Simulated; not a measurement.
Rows from a G0W0 calculation on BaHfO3 (P4mm) (G0W0 on PBE, plane waves, PAW; PAW set soft_1; 4×4×4 mesh, 266 empty bands, screening to 138 eV, plasmon pole, PAW set soft_1 files), in eV. Spin-orbit coupling is left out.

```csv
row,Σx,Σc,Vxc,Z
A,-27.38,4.61,-22.10,0.79
B,-9.78,-4.44,-14.94,0.85
C,-25.61,4.53,-20.46,0.78
D,-7.86,-4.33,-12.96,0.85
E,-25.60,4.53,-20.46,0.78
```

Q: Which rows are filled states and which are empty ones, and how can one tell?

Filled: A, C and E. Empty: B and D. The sign of Σc tells: for a filled state bare exchange, which holds its interaction with itself, lies below Vxc (Σx − Vxc is -5.1 eV or lower here) and screening gives part back as a positive Σc. For an empty state Σx lies above Vxc (+5.1 eV or more) and the Coulomb hole leaves Σc negative.

Wall times in the study that this comes from, which may hold more runs than are used here (BaHfO3, 5 atoms), all on 1 × NVIDIA H100 80GB HBM3 (shared by up to 6 runs) with 2 threads of AMD EPYC 7R13 (Zen 3), shared host:

| run | level | k-mesh | cutoff | empty bands | screening cutoff | frequencies | runs | wall time |
| --- | --- | --- | --- | --- | --- | --- | --- | --- |
| SCF and bands | PBE | 6×6×6 | 420 eV | – | – | – | 1 | 9.4 s |
| G0W0 | PBE | 4×4×4 | 420 eV to 930 eV | 94 to 574 | 69 eV to 230 eV | contour deformation; plasmon pole | 6 | 7.6 to 65 s each |
| SCF and bands | HSE06 | 4×4×4 | 420 eV | – | – | – | 1 | 20 s |
| SCF and bands | r2SCAN | 6×6×6 | 500 eV | – | – | – | 1 | 6 s |
| SCF and bands | PBE, spin-orbit | 6×6×6 | 420 eV | – | – | – | 1 | 11 s |
| G0W0 | HSE06 | 4×4×4 | 420 eV | 266 | 138 eV | contour deformation | 1 | 42 s |
| SCF and optical response | PBE | 6×6×6 | 420 eV | – | – | – | 1 | 72 s |
| dielectric response | PBE | 6×6×6 | 420 eV | – | – | – | 1 | 27 s |
| G0W0 (altered settings) | PBE | 4×4×4 | 420 eV | 164 | 100 eV | contour deformation | 1 | 9.1 s |
| SCF and bands | PBE0 | 4×4×4 | 420 eV | – | – | – | 1 | 17 s |
| SCF and bands | LDA | 6×6×6 | 420 eV | – | – | – | 1 | 6.4 s |
| G0W0 | r2SCAN | 4×4×4 | 500 eV | 266 | 138 eV | contour deformation | 1 | 22 s |
| SCF and bands | dielectric-dependent PBE0 | 4×4×4 | 420 eV | – | – | – | 1 | 50 s |

[Paths, hosts, dates, memory and timing lines, banners, echoed tables and standing remarks are left out of the program output.]

[Logs are printed without paths, hosts, clocks, repeated set-up lines and the standing remarks that a program may print on its own settings, such as how far it seeks lower states.]

[Runs of the session that timed out or met a known fault of the program may be left out.]

[Cells called generated may have been cut or substituted from an entry of the Crystallography Open Database or the Materials Project.]

[Hosts, paths, dates, database ids (printed as entryN), source tags and the programs' standing remarks are cut or masked in the printed files.]
